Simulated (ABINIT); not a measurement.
# AlAs (F-43m): G0W0 with ABINIT, start to end

Wanted: ground state, empty states, screening and self-energy for AlAs (F-43m).

Main program and level: ABINIT 10.8.3; PBE and many-body steps on it, plane waves.

**What was measured.**

- Gap 3.018 eV: lowest direct gap at Gamma; earlier measurement quoted from literature, technique not stated; 300 K; bulk crystal (pure AlAs, literature value used as model input) (quoted in “Simultaneous Measurement of Mid-Infrared Refractive Indices in Thin-Film Heterostructures: Methodology and Results for GaAs/AlGaAs”, 2023, arxiv:2301.08293).

## (1) Set-up

The structure is cubic, space group F-43m (No. 216). The conventional cell has a = 5.661 Å, b = 5.661 Å, c = 5.661 Å, α = 90.00°, β = 90.00°, γ = 90.00°. Al has 4 As at 2.45 Å nearest. Nearest to As lie 4 Al at 2.45 Å. Farther neighbours are not listed.

The cell and positions come from the Crystallography Open Database and are kept as given unless a step says otherwise.

## (2) Ground state

This step: ABINIT 10.8.3; DFT, PBE with spin-orbit coupling, plane waves, norm-conserving pseudopotentials.

The ground-state density comes first.

Input file run.abi:

```
acell 3*1.0 Angstrom
rprim 
  0.000000000000 2.830400000000 2.830400000000
  2.830400000000 0.000000000000 2.830400000000
  2.830400000000 2.830400000000 -0.000000000000
ntypat 2
znucl 13 33
natom 2
typat 1 2
xred 
  0.000000000000 0.000000000000 0.000000000000
  0.250000000000 0.250000000000 0.250000000000
pp_dirpath "pseudos"
pseudos "Al.upf, As.upf"
ecut 44
nspinor 2
ngkpt 6 6 6
nshiftk 1
shiftk 0 0 0
kptopt 1
chksymbreak 0
nband 36
occopt 1
tolvrs 1e-10
nstep 60
prtwf 0
indata_prefix "in"
outdata_prefix "out"
tmpdata_prefix "tmp"
```

Started as:

```
OMP_NUM_THREADS=1 mpirun -n 4 abinit run.abi > log
```

Numbers of over 12 decimals in the logs are rounded to 6 here.

The program printed:

```text
.Version 10.8.3 of ABINIT. v10.8.2 released Aug 2026.

 Symmetries : space group F-4 3 m (#216); Bravais cF (face-center cubic)
================================================================================
 Values of the parameters that define the memory need of the present run
     intxc =       0    ionmov =       0      iscf =       7    lmnmax =      14
     lnmax =      14     mgfft =      48  mpssoang =       5    mqgrid =    3001
     natom =       2  nloc_mem =       1    nspden =       1   nspinor =       2
    nsppol =       1      nsym =      24    n1xccc =    2501    ntypat =       2
    occopt =       1   xclevel =       2
-    mband =          36        mffmem =           1         mkmem =           4
       mpw =        4314          nfft =      110592          nkpt =          16
================================================================================
  Rough estimation (10% accuracy) of disk space for files :
================================================================================

--------------------------------------------------------------------------------
------------- Echo of variables that govern the present computation ------------
--------------------------------------------------------------------------------
 -outvars: echo values of preprocessed input variables --------
            acell      1.8897261259E+00  1.8897261259E+00  1.8897261259E+00 Bohr

      chksymbreak           0
             ecut      4.40000000E+01 Hartree
-          fftalg         312

              ixc     -101130
              kpt      0.00000000E+00  0.00000000E+00  0.00000000E+00
                       1.66666667E-01  0.00000000E+00  0.00000000E+00
                       3.33333333E-01  0.00000000E+00  0.00000000E+00
                       5.00000000E-01  0.00000000E+00  0.00000000E+00
                       1.66666667E-01  1.66666667E-01  0.00000000E+00
                       3.33333333E-01  1.66666667E-01  0.00000000E+00
                       5.00000000E-01  1.66666667E-01  0.00000000E+00
                      -3.33333333E-01  1.66666667E-01  0.00000000E+00
                      -1.66666667E-01  1.66666667E-01  0.00000000E+00
   [... 5 further rows ...]
                      -3.33333333E-01  3.33333333E-01  1.66666667E-01
                      -3.33333333E-01  5.00000000E-01  1.66666667E-01
         kptrlatt        6    0    0      0    6    0      0    0    6
          kptrlen      4.53850618E+01
P           mkmem           4
            natom           2
            nband          36
            ngfft          48      48      48
             nkpt          16
          nspinor           2
            nstep          60
             nsym          24
           ntypat           2
              occ      1.000000  1.000000  1.000000  1.000000  1.000000  1.000000
                       1.000000  1.000000  1.000000  1.000000  1.000000  1.000000
                       1.000000  1.000000  1.000000  1.000000  1.000000  1.000000
                       1.000000  1.000000  1.000000  1.000000  1.000000  1.000000
                       1.000000  1.000000  0.000000  0.000000  0.000000  0.000000
                       0.000000  0.000000  0.000000  0.000000  0.000000  0.000000
            prtwf           0
            rprim      0.0000000000E+00  2.8304000000E+00  2.8304000000E+00
[...]
spgroup         216

           tolvrs      1.00000000E-10

             xred      0.0000000000E+00  0.0000000000E+00  0.0000000000E+00
[...]
znucl       13.00000   33.00000

================================================================================

 chkinp: Checking input parameters for consistency.

================================================================================
== DATASET  1 ==================================================================
-   mpi_nproc: 4, omp_nthreads: 1 (-1 if OMP is not activated)

--- !DatasetInfo
iteration_state: {dtset: 1, }
dimensions: {natom: 2, nkpt: 16, mband: 36, nsppol: 1, nspinor: 2, nspden: 1, mpw: 4314, }
cutoff_energies: {ecut:  44.0, pawecutdg:  -1.0, }
electrons: {nelect:   2.60000000E+01, charge:   0.00000000E+00, occopt:   1.00000000E+00, tsmear:   1.00000000E-02, }

 Real(R)+Recip(G) space primitive vectors, cartesian coordinates (Bohr,Bohr^-1):
 R(1)=  0.0000000  5.3486808  5.3486808  G(1)= -0.0934810  0.0934810  0.0934810
 R(2)=  5.3486808  0.0000000  5.3486808  G(2)=  0.0934810 -0.0934810  0.0934810
 R(3)=  5.3486808  5.3486808  0.0000000  G(3)=  0.0934810  0.0934810 -0.0934810
 Unit cell volume ucvol=  3.0603426E+02 bohr^3
 Angles (23,13,12)=  6.00000000E+01  6.00000000E+01  6.00000000E+01 degrees

 getcut: wavevector=  0.0000  0.0000  0.0000  ngfft=  48  48  48
         ecut(hartree)=     44.000   => boxcut(ratio)=   2.12514

--- Pseudopotential description ------------------------------------------------
- Al Generated using ONCVPSP code by D. R. Hamann
- 13.00000   3.00000  180423                  znucl, zion, pspdat
12 -101130 2 -1 1876                          pspcod,pspxc,lmax,lloc,mmax
     nproj     2     3     2     0
     spin-orbit psp
        nprojso     4     3     0
  pspatm : epsatm=    4.08388406
         --- l  ekb(1:nproj) -->
[...]
1    7.297014    0.832643    0.000200
[...]
spin-orbit 1    0.215873    0.096617   -0.000767   -0.000075
  spin-orbit 2    0.018130    0.013569   -0.000026
 pspatm: atomic psp has been read  and splines computed

   7.50460850E+02                                ecore*ucvol(ha*bohr**3)
--------------------------------------------------------------------------------

_setup2: Arith. and geom. avg. npw (full set) are    4268.069    4268.053

================================================================================

--- !BeginCycle
iteration_state: {dtset: 1, }
solver: {iscf: 7, nstep: 60, nline: 4, wfoptalg: 0, }
tolerances: {tolvrs: 1.00E-10, }

     iter   Etot(hartree)      deltaE(h)  residm     vres2
 ETOT  1  -305.79198267606    -3.058E+02 1.539E+00 1.193E+02
 ETOT  2  -307.49422225347    -1.702E+00 7.788E-02 5.224E+02
 ETOT  3  -307.54565705118    -5.143E-02 3.285E-02 1.322E+02
 ETOT  4  -307.56162190033    -1.596E-02 4.465E-03 2.615E-01
 ETOT  5  -307.56166131302    -3.941E-05 5.175E-03 1.930E-01
 ETOT  6  -307.56168046306    -1.915E-05 5.225E-03 2.060E-03
 ETOT  7  -307.56168063625    -1.732E-07 1.704E-03 1.567E-04
 ETOT  8  -307.56168064996    -1.371E-08 1.311E-03 9.734E-07
 ETOT  9  -307.56168065008    -1.177E-10 9.382E-04 1.576E-08
 ETOT 10  -307.56168065004     4.167E-11 6.969E-04 9.188E-10
 ETOT 11  -307.56168065006    -2.086E-11 7.522E-04 2.172E-11

 At SCF step   11       vres2   =  2.17E-11 < tolvrs=  1.00E-10 =>converged.

 Cartesian components of stress tensor (hartree/bohr^3)
  sigma(1 1)=  1.67419181E-04  sigma(3 2)=  0.00000000E+00
  sigma(2 2)=  1.67419181E-04  sigma(3 1)=  0.00000000E+00
  sigma(3 3)=  1.67419181E-04  sigma(2 1)=  0.00000000E+00

--- !ResultsGS
iteration_state: {dtset: 1, }
comment   : Summary of ground state results
lattice_vectors:
- [  0.0000000,   5.3486808,   5.3486808, ]
- [  5.3486808,   0.0000000,   5.3486808, ]
- [  5.3486808,   5.3486808,  -0.0000000, ]
lattice_lengths: [   7.56418,    7.56418,    7.56418, ]
lattice_angles: [ 60.000,  60.000,  60.000, ] # degrees, (23, 13, 12)
lattice_volume:   3.0603426E+02
convergence: {deltae: -2.086E-11, res2:  2.172E-11, residm:  7.522E-04, diffor: null, }
etotal    :  -3.07561681E+02
entropy   :   0.00000000E+00
fermie    :   1.66598242E-01
cartesian_stress_tensor: # hartree/bohr^3
- [  1.67419181E-04,   0.00000000E+00,   0.00000000E+00, ]
- [  0.00000000E+00,   1.67419181E-04,   0.00000000E+00, ]
- [  0.00000000E+00,   0.00000000E+00,   1.67419181E-04, ]
pressure_GPa:  -4.9256E+00
xred      :
- [  0.0000E+00,   0.0000E+00,   0.0000E+00, Al]
- [  2.5000E-01,   2.5000E-01,   2.5000E-01, As]
cartesian_forces: # hartree/bohr
- [  5.15504439E-26,   5.15504439E-26,  -1.54651332E-25, ]
- [ -5.15504439E-26,  -5.15504439E-26,   1.54651332E-25, ]
force_length_stats: {min:   1.70973480E-25, max:   1.70973480E-25, mean:   1.70973480E-25, }

 Integrated electronic density in atomic spheres:
 ------------------------------------------------
 Atom  Sphere_radius  Integrated_density
    1        2.00000          0.89324390
    2        2.00000         20.42826834
================================================================================

 ----iterations are completed or convergence reached----

 Mean square residual over all n,k,spin=   21.866E-07; max=  75.224E-05
 reduced coordinates (array xred) for    2 atoms
       0.000000000000      0.000000000000      0.000000000000
       0.250000000000      0.250000000000      0.250000000000
 rms dE/dt=  7.7987E-25; max dE/dt=  1.1029E-24; dE/dt below (all hartree)
    1       0.000000000000      0.000000000000     -0.000000000000
    2       0.000000000000      0.000000000000      0.000000000000

 cartesian coordinates (angstrom) at end:
    1      0.000000     0.000000     0.000000
    2      1.415200     1.415200     1.415200

 cartesian forces (hartree/bohr) at end:
    1      0.000000     0.000000    -0.000000
    2     -0.000000    -0.000000     0.000000
 frms,max,avg= 9.8711585E-26 1.5465133E-25   0.000E+00  0.000E+00  0.000E+00 h/b

 cartesian forces (eV/Angstrom) at end:
    1      0.000000     0.000000    -0.000000
    2     -0.000000    -0.000000     0.000000
 frms,max,avg= 5.0759538E-24 7.9524912E-24   0.000E+00  0.000E+00  0.000E+00 e/A
 length scales=  1.889726125908  1.889726125908  1.889726125908 bohr
              =  1.000000000000  1.000000000000  1.000000000000 angstroms
 prteigrs : about to open file out_EIG
 Fermi (or HOMO) energy (hartree) =   0.16660   Average Vxc (hartree)=  -0.34176
 Eigenvalues (hartree) for nkpt=  16  k points:
 kpt#   1, nband= 36, wtk=  0.00463, kpt=  0.0000  0.0000  0.0000 (reduced coord)
  -6.59962   -6.59962   -4.64296   -4.64296   -4.45838   -4.45838   -4.45838   -4.45838
  -1.11681   -1.11681   -1.11681   -1.11681   -1.09027   -1.09027   -1.09000   -1.09000
  -1.09000   -1.09000   -0.27329   -0.27329    0.15565    0.15565    0.16660    0.16660
   0.16660    0.16660    0.23823    0.23823    0.31995    0.31995    0.32115    0.32115
   0.32115    0.32115    0.48942    0.49230
 prteigrs : prtvol=0 or 1, do not print more k-points.

--- !EnergyTerms
iteration_state     : {dtset: 1, }
comment             : Components of total free energy in Hartree
kinetic             :  1.37093199056785E+02
hartree             :  1.42537348115821E+02
xc                  : -2.87447033707928E+01
Ewald energy        : -1.20465356001332E+02
psp_core            :  2.45221190464378E+00
local_psp           : -3.63415496687632E+02
non_local_psp       : -7.70188836675503E+01
total_energy        : -3.07561680650057E+02
total_energy_eV     : -8.36917968663176E+03
band_energy         : -5.13944603108446E+01

 Cartesian components of stress tensor (hartree/bohr^3)
  sigma(1 1)=  1.67419181E-04  sigma(3 2)=  0.00000000E+00
  sigma(2 2)=  1.67419181E-04  sigma(3 1)=  0.00000000E+00
  sigma(3 3)=  1.67419181E-04  sigma(2 1)=  0.00000000E+00

-Cartesian components of stress tensor (GPa)         [Pressure= -4.9256E+00 GPa]
- sigma(1 1)=  4.92564235E+00  sigma(3 2)=  0.00000000E+00
- sigma(2 2)=  4.92564235E+00  sigma(3 1)=  0.00000000E+00
- sigma(3 3)=  4.92564235E+00  sigma(2 1)=  0.00000000E+00

== END DATASET(S) ==============================================================
================================================================================

 -outvars: echo values of variables after computation  --------
           etotal     -3.0756168065E+02
            nband          36
             nkpt          16
          spgroup         216
 [... the other variables as echoed above ...]

 Calculation completed.
```

Run time: 57 s. Hardware: 4 MPI ranks of Arm Neoverse V2, shared host; peak memory 0.42 GiB.

Numbers from this step:

```
total energy               : -8369.1797 eV
gap                        : 1.337 eV
k of the valence top       : 0, 0, 0
k of the conduction bottom : 0.5, 0.5, 0
least direct gap           : 1.949 eV
pressure                   : -4.926 GPa
```

The gap is indirect, with the least direct gap 0.61 eV higher.

The cutoff was set for levels, not for stress, so the pressure can be off by some GPa.

(Part 1 of 3 ends here.)

[Paths, hosts, dates, memory and timing lines, banners, echoed tables and standing remarks are left out of the program output.]

[Logs are printed without paths, hosts, clocks, repeated set-up lines and the standing remarks that a program may print on its own settings, such as how far it seeks lower states.]

[Runs of the session that timed out or met a known fault of the program may be left out.]

[Hosts, paths, dates, database ids (printed as entryN), source tags and the programs' standing remarks are cut or masked in the printed files.]

[G0W0 gaps are taken among the corrected bands and points alone; a level outside them can change the order at an edge.]

[Where the unnamed code stands beside ABINIT at settings called matched, ABINIT's density can come from a denser mesh and the files from another edition; pairs whose starting gaps differed by over 0.03 eV were left out, so agreement reads better than it is.]
